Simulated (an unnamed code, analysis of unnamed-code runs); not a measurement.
# ScOF (P2_1/c): the host for defect calculations, part 3 of 3

Aim: the runs on the perfect crystal ScOF (P2_1/c) that a defect calculation needs first.

unnamed code; plane-wave PAW DFT, PBEsol; single point of the host's primitive cell on a dense mesh (the session's first sound run).

So far: The structure; Primitive cell on a dense mesh; Self-consistent run; Defect free supercell relaxed from its symmetric sites.

## 5. Defect free supercell relaxed from displaced atoms

This step: plane-wave PAW DFT, PBEsol; relaxation of the defect-free supercell from random displacements, a test of the host's stability (unnamed code).

Contents of pristine.rattled/input.yaml:

```yaml
crystal:
  lattice:
    - [-6.0530123986, 5.1244897808, 5.1408746418]
    - [4.2545133886, -5.1244897808, 5.1297128978]
    - [6.0530123986, 5.1244897808, -5.1408746418]
  atoms:
    - { symbol: Sc, position: [0.3800276225, 0.4898816905, 0.581874652] }
    - { symbol: Sc, position: [0.3800276225, 0.9898816905, 0.081874652] }
    - { symbol: Sc, position: [0.8800276225, 0.4898816905, 0.081874652] }
    - { symbol: Sc, position: [0.8800276225, 0.9898816905, 0.581874652] }
    - { symbol: Sc, position: [0.0919929615, 0.2601183095, 0.140145932] }
    - { symbol: Sc, position: [0.0919929615, 0.7601183095, 0.640145932] }
    - { symbol: Sc, position: [0.5919929615, 0.2601183095, 0.640145932] }
    - { symbol: Sc, position: [0.5919929615, 0.7601183095, 0.140145932] }
    - { symbol: Sc, position: [0.1199723775, 0.0101183095, 0.418125348] }
    - { symbol: Sc, position: [0.1199723775, 0.5101183095, 0.918125348] }
    - { symbol: Sc, position: [0.6199723775, 0.0101183095, 0.918125348] }
    - { symbol: Sc, position: [0.6199723775, 0.5101183095, 0.418125348] }
    - { symbol: Sc, position: [0.4080070385, 0.2398816905, 0.859854068] }
    - { symbol: Sc, position: [0.4080070385, 0.7398816905, 0.359854068] }
    - { symbol: Sc, position: [0.9080070385, 0.2398816905, 0.359854068] }
    - { symbol: Sc, position: [0.9080070385, 0.7398816905, 0.859854068] }
    - { symbol: O, position: [0.3790750909, 0.2778222115, 0.6449537593] }
    - { symbol: O, position: [0.3790750909, 0.7778222115, 0.1449537593] }
    - { symbol: O, position: [0.8790750909, 0.2778222115, 0.1449537593] }
    - { symbol: O, position: [0.8790750909, 0.7778222115, 0.6449537593] }
    - { symbol: O, position: [0.3671315478, 0.4721777885, 0.3512528794] }
    - { symbol: O, position: [0.3671315478, 0.9721777885, 0.8512528794] }
    - { symbol: O, position: [0.8671315478, 0.4721777885, 0.8512528794] }
    - { symbol: O, position: [0.8671315478, 0.9721777885, 0.3512528794] }
    - { symbol: O, position: [0.1209249091, 0.2221777885, 0.3550462407] }
    - { symbol: O, position: [0.1209249091, 0.7221777885, 0.8550462407] }
    - { symbol: O, position: [0.6209249091, 0.2221777885, 0.8550462407] }
    - { symbol: O, position: [0.6209249091, 0.7221777885, 0.3550462407] }
    - { symbol: O, position: [0.1328684522, 0.0278222115, 0.6487471206] }
    - { symbol: O, position: [0.1328684522, 0.5278222115, 0.1487471206] }
    - { symbol: O, position: [0.6328684522, 0.0278222115, 0.1487471206] }
    - { symbol: O, position: [0.6328684522, 0.5278222115, 0.6487471206] }
    - { symbol: F, position: [0.4931610473, 0.3008966403, 0.1349977646] }
    - { symbol: F, position: [0.4931610473, 0.8008966403, 0.6349977646] }
    - { symbol: F, position: [0.9931610473, 0.3008966403, 0.6349977646] }
    - { symbol: F, position: [0.9931610473, 0.8008966403, 0.1349977646] }
    - { symbol: F, position: [0.3341011243, 0.4491033597, 0.942264407] }
    - { symbol: F, position: [0.3341011243, 0.9491033597, 0.442264407] }
    - { symbol: F, position: [0.8341011243, 0.4491033597, 0.442264407] }
    - { symbol: F, position: [0.8341011243, 0.9491033597, 0.942264407] }
    - { symbol: F, position: [0.0068389527, 0.1991033597, 0.8650022354] }
    - { symbol: F, position: [0.0068389527, 0.6991033597, 0.3650022354] }
    - { symbol: F, position: [0.5068389527, 0.1991033597, 0.3650022354] }
    - { symbol: F, position: [0.5068389527, 0.6991033597, 0.8650022354] }
    - { symbol: F, position: [0.1658988757, 0.0508966403, 0.057735593] }
    - { symbol: F, position: [0.1658988757, 0.5508966403, 0.557735593] }
    - { symbol: F, position: [0.6658988757, 0.0508966403, 0.557735593] }
    - { symbol: F, position: [0.6658988757, 0.5508966403, 0.057735593] }
basis:
  ecutwfc: 700
  xc_grid: 2
hamiltonian:
  xc: pbesol
kpoints:
  mp_grid: { grid: [1, 1, 1] }
scf:
  occupations: { method: fermi_dirac, width: 0.01 }
  max_iter: 80
output:
  forces: true
relax:
  f_tol: 0.01
  max_steps: 120
  random_displacement: { amplitude: 0.08, seed: 57 }
checkpoint:
  write: "../pristine.rattled.run"
  compress: false
  write_wavefunctions: false
  write_every: 100000
```

Run with:

```bash
$ dft run input.yaml --threads 4 --pin off --max-ram 7536MiB --backend cpu --events-out ev --progress --plain --runs-dir out
```

Numbers of over 12 decimals in the logs are rounded to 6 here.

Output:

```text
[...]
Crystal: 48 atoms, lattice volume = 542.398 Å³
Basis set: ecut = 700 eV, 22833 PW (Γ), exchange–correlation on 180×150×180 points (8 copies of the dense FFT grid, shifted against one another)
Bands: 240, of which v1, the nominal top of the filled ones, is band 192 counted from 1 (191 counted from 0)
Symmetry: 1 space group operations
k-points: 1
[...]
SCF iter   1: F=—  HF=-55658.638804 eV  |F-HF|=—  |Δ(HF+E_count)|=         —  Δρ=1.63e-2  dr2=1.09e0  ethr=1.77e-3  ⟨swp⟩=5.0  Hψ=869  notcnv=0  defer=30
[...]
SCF iter   8: F=-55658.367086 eV  HF=-55658.367086 eV  |F-HF|=2.82e-7  |Δ(HF+E_count)|=   1.33e-6  Δρ=9.73e-6  dr2=6.26e-7  ethr=6.51e-10  ⟨swp⟩=2.0  Hψ=734  notcnv=0
SCF 1 converged in 8 iterations: F = -55658.367086 eV  dr2 = 6.26e-7
[...]
relax step   1: F+E_penalty+E_count = -55658.36708602 eV  Δ(F+E_penalty+E_count) = +0.000e0 eV  max|allowed force component| = 2.367e0 eV/Å  Δτ_max = 0.0000 Å  (8 SCF iters, dr2 threshold 2.50e-6 eV, accepted)
[...]
relax step   2: F+E_penalty+E_count = -55659.91353153 eV  Δ(F+E_penalty+E_count) = -1.546e0 eV  max|allowed force component| = 7.179e-1 eV/Å  Δτ_max = 0.1163 Å  (7 SCF iters, dr2 threshold 1.00e-4 eV, accepted)
relax step   3: F+E_penalty+E_count = -55660.29466482 eV  Δ(F+E_penalty+E_count) = -3.811e-1 eV  max|allowed force component| = 3.840e-2 eV/Å  Δτ_max = 0.0905 Å  (6 SCF iters, dr2 threshold 3.22e-5 eV, accepted)
SCF iter   1: F=—  HF=-55660.297085 eV  |F-HF|=—  |Δ(HF+E_count)|=         —  Δρ=1.25e-3  dr2=4.14e-3  ethr=1.48e-5  ⟨swp⟩=3.0  Hψ=416  notcnv=0  defer=39
[...]
SCF iter   7: F=-55660.296872 eV  HF=-55660.296872 eV  |F-HF|=7.89e-9  |Δ(HF+E_count)|=   2.86e-8  Δρ=1.76e-6  dr2=1.70e-8  ethr=2.60e-11  ⟨swp⟩=4.0  Hψ=674  notcnv=0
SCF 4 converged in 7 iterations: F = -55660.296872 eV  dr2 = 1.70e-8
relax step   4: F+E_penalty+E_count = -55660.29687176 eV  Δ(F+E_penalty+E_count) = -2.207e-3 eV  max|allowed force component| = 3.701e-3 eV/Å  Δτ_max = 0.0185 Å  (7 SCF iters, accepted)
SCF converged after 7 iterations
Free energy (F): -55660.296872 eV
[...]
Internal energy: -55660.296872 eV  (E = F + TS)
E sigma→0 (E₀):  -55660.296872 eV
Fermi energy:    9.763659 eV
[...]
--- Forces (eV/Å), atoms counted from 1 ---
  atom   1  Sc     0.00341409    -0.00020008     0.00063646
  atom   2  Sc     0.00356174    -0.00024361     0.00146360
  atom   3  Sc     0.00365045    -0.00043672     0.00108201
  atom   4  Sc     0.00311241    -0.00012272     0.00143164
  atom   5  Sc    -0.00307738    -0.00004173    -0.00079821
  atom   6  Sc    -0.00308210    -0.00067510    -0.00139630
  atom   7  Sc    -0.00338222     0.00016348    -0.00151344
  atom   8  Sc    -0.00370171    -0.00068359    -0.00100291
  atom   9  Sc    -0.00314716    -0.00017106    -0.00133029
  atom  10  Sc    -0.00315555     0.00034356    -0.00114142
  atom  11  Sc    -0.00358816     0.00015663    -0.00141699
  atom  12  Sc    -0.00307469     0.00052047    -0.00074270
  atom  13  Sc     0.00323696     0.00036705     0.00065784
  atom  14  Sc     0.00319758    -0.00015109     0.00127389
  atom  15  Sc     0.00349363     0.00032458     0.00129378
  atom  16  Sc     0.00303371     0.00042247     0.00131003
  atom  17  O      0.00042196     0.00080447     0.00062571
  atom  18  O      0.00052664     0.00092985     0.00067329
  atom  19  O      0.00076934     0.00051459     0.00083259
  atom  20  O      0.00134262     0.00079724     0.00045132
  atom  21  O     -0.00091041     0.00019016    -0.00022858
  atom  22  O     -0.00093762     0.00071433    -0.00059407
  atom  23  O     -0.00059921     0.00051627    -0.00039558
  atom  24  O     -0.00121528     0.00101955    -0.00022152
  atom  25  O     -0.00127585     0.00001766    -0.00047964
  atom  26  O     -0.00023636    -0.00052297    -0.00055750
  atom  27  O     -0.00088383    -0.00041595    -0.00050594
  atom  28  O     -0.00048680    -0.00051311    -0.00010865
  atom  29  O      0.00059361    -0.00049383     0.00094364
  atom  30  O      0.00136024    -0.00046456     0.00072301
  atom  31  O      0.00032053    -0.00041984     0.00033347
  atom  32  O      0.00093469    -0.00015118     0.00052566
  atom  33  F      0.00067022     0.00094891    -0.00078269
  atom  34  F      0.00159047     0.00004804    -0.00124433
  atom  35  F      0.00129263    -0.00087813    -0.00166102
  atom  36  F      0.00155336    -0.00017926    -0.00164612
  atom  37  F     -0.00088068     0.00071518     0.00102919
  atom  38  F     -0.00158818     0.00009346     0.00140174
  atom  39  F     -0.00071717     0.00069850     0.00117402
  atom  40  F     -0.00096775     0.00024190     0.00060334
  atom  41  F     -0.00116125     0.00004773     0.00158285
  atom  42  F     -0.00094914    -0.00060515     0.00056117
  atom  43  F     -0.00130106    -0.00041229     0.00164986
  atom  44  F     -0.00110239    -0.00099861     0.00060644
  atom  45  F      0.00090757    -0.00013717    -0.00106949
  atom  46  F      0.00091673    -0.00014982    -0.00165129
  atom  47  F      0.00054274    -0.00072518    -0.00103234
  atom  48  F      0.00096629    -0.00075915    -0.00128475
  max |Σ_I F_I| component: 6.08e-5 eV/Å
--- Relaxed structure (4 steps of the walk, 4 accepted, 0 SCFs on fresh bases) ---
  F+E_penalty+E_count = -55660.29687176 eV   max|allowed force component| = 3.701e-3 eV/Å
  atoms:
    - { symbol: Sc, position: [0.381169, 0.491704, 0.582805] }
    - { symbol: Sc, position: [0.381146, 0.991679, 0.082785] }
    - { symbol: Sc, position: [0.881174, 0.491694, 0.082797] }
    - { symbol: Sc, position: [0.881154, 0.991680, 0.582798] }
    - { symbol: Sc, position: [0.093097, 0.261716, 0.140887] }
    - { symbol: Sc, position: [0.093119, 0.761737, 0.640886] }
    - { symbol: Sc, position: [0.593106, 0.261737, 0.640893] }
    - { symbol: Sc, position: [0.593104, 0.761739, 0.140904] }
    - { symbol: Sc, position: [0.121263, 0.011741, 0.419052] }
    - { symbol: Sc, position: [0.121259, 0.511728, 0.919037] }
    - { symbol: Sc, position: [0.621267, 0.011746, 0.919054] }
    - { symbol: Sc, position: [0.621238, 0.511712, 0.419026] }
    - { symbol: Sc, position: [0.409317, 0.241704, 0.860951] }
    - { symbol: Sc, position: [0.409305, 0.741684, 0.360953] }
    - { symbol: Sc, position: [0.909307, 0.241688, 0.360948] }
    - { symbol: Sc, position: [0.909311, 0.741685, 0.860934] }
    - { symbol: O, position: [0.380493, 0.280030, 0.646219] }
    - { symbol: O, position: [0.380481, 0.780020, 0.146219] }
    - { symbol: O, position: [0.880490, 0.280012, 0.146212] }
    - { symbol: O, position: [0.880486, 0.779992, 0.646187] }
    - { symbol: O, position: [0.368189, 0.473396, 0.351906] }
    - { symbol: O, position: [0.368206, 0.973416, 0.851900] }
    - { symbol: O, position: [0.868201, 0.473405, 0.851893] }
    - { symbol: O, position: [0.868186, 0.973402, 0.351901] }
    - { symbol: O, position: [0.121914, 0.223409, 0.355630] }
    - { symbol: O, position: [0.121923, 0.723391, 0.855603] }
    - { symbol: O, position: [0.621929, 0.223423, 0.855633] }
    - { symbol: O, position: [0.621903, 0.723394, 0.355621] }
    - { symbol: O, position: [0.134219, 0.030020, 0.649945] }
    - { symbol: O, position: [0.134219, 0.529993, 0.149927] }
    - { symbol: O, position: [0.634214, 0.030028, 0.149948] }
    - { symbol: O, position: [0.634220, 0.530013, 0.649932] }
    - { symbol: F, position: [0.490875, 0.301372, 0.134773] }
    - { symbol: F, position: [0.490992, 0.801393, 0.634814] }
    - { symbol: F, position: [0.991017, 0.301403, 0.634818] }
    - { symbol: F, position: [0.991006, 0.801400, 0.134811] }
    - { symbol: F, position: [0.335420, 0.452058, 0.940968] }
    - { symbol: F, position: [0.335430, 0.952043, 0.441039] }
    - { symbol: F, position: [0.835391, 0.452016, 0.440943] }
    - { symbol: F, position: [0.835432, 0.952049, 0.940985] }
    - { symbol: F, position: [0.011447, 0.202022, 0.867028] }
    - { symbol: F, position: [0.011514, 0.702056, 0.367052] }
    - { symbol: F, position: [0.511437, 0.202013, 0.367034] }
    - { symbol: F, position: [0.511539, 0.702068, 0.867078] }
    - { symbol: F, position: [0.166992, 0.051371, 0.060837] }
    - { symbol: F, position: [0.167030, 0.551417, 0.560855] }
    - { symbol: F, position: [0.667024, 0.051404, 0.560874] }
    - { symbol: F, position: [0.667038, 0.551403, 0.060906] }
```

Wall time 11 s (4 threads of Intel Xeon 6975P-C (Granite Rapids), shared host); peak memory 1.4 GiB.

The steps of the relaxation:

```
step  energy less that of the first step (eV)  largest force component (eV/Å)
   1                                   0.0000                          2.3672
   2                                  -1.5464                          0.7179
   3                                  -1.9276                          0.0384
   4                                  -1.9298                          0.0037
```

The atoms that moved most (Å, from the sites as typed, ahead of the random displacement, the mean shift of all atoms taken out):

```
atom      dx      dy      dz  length
 F33   0.009  -0.017  -0.018   0.027
 F44  -0.009   0.017   0.018   0.027
 F42  -0.009   0.017   0.018   0.027
 F48   0.009   0.017  -0.018   0.027
 F37  -0.009  -0.017   0.018   0.027
 F39  -0.009  -0.017   0.018   0.027
 F40  -0.009  -0.017   0.018   0.026
 F47   0.009   0.017  -0.018   0.026
```

The relaxation ends 40 meV an atom lower than the displaced start, with a largest force component of 0.0037 eV/Å.

## 6. Summary of results

| Item | Value |
| --- | --- |
| supercell relaxed in its symmetry less the displaced and relaxed one | 0.000 eV |
| energy an atom at the zone centre alone less that on the dense mesh | 0.003 eV |

What this shows: Step 5: The energy fell by 1.930 eV from the randomly displaced start; against the sites as typed, F33 ends farthest off, by 0.03 Å, once the mean shift is taken out. The displaced cell ends within 0.01 eV of the symmetric one relaxed in its symmetry, so no lower structure shows in this supercell. All at zero temperature.

[Logs are printed without paths, hosts, clocks, repeated set-up lines and the standing remarks that a program may print on its own settings, such as how far it seeks lower states.]

[Hosts, paths, dates, database ids (printed as entryN), source tags and the programs' standing remarks are cut or masked in the printed files.]

[Runs of the host that timed out are not shown.]

[For some hosts the program warned that the k-mesh of the response run may be too coarse for force constants and the static dielectric constant; such warnings are not always shown.]
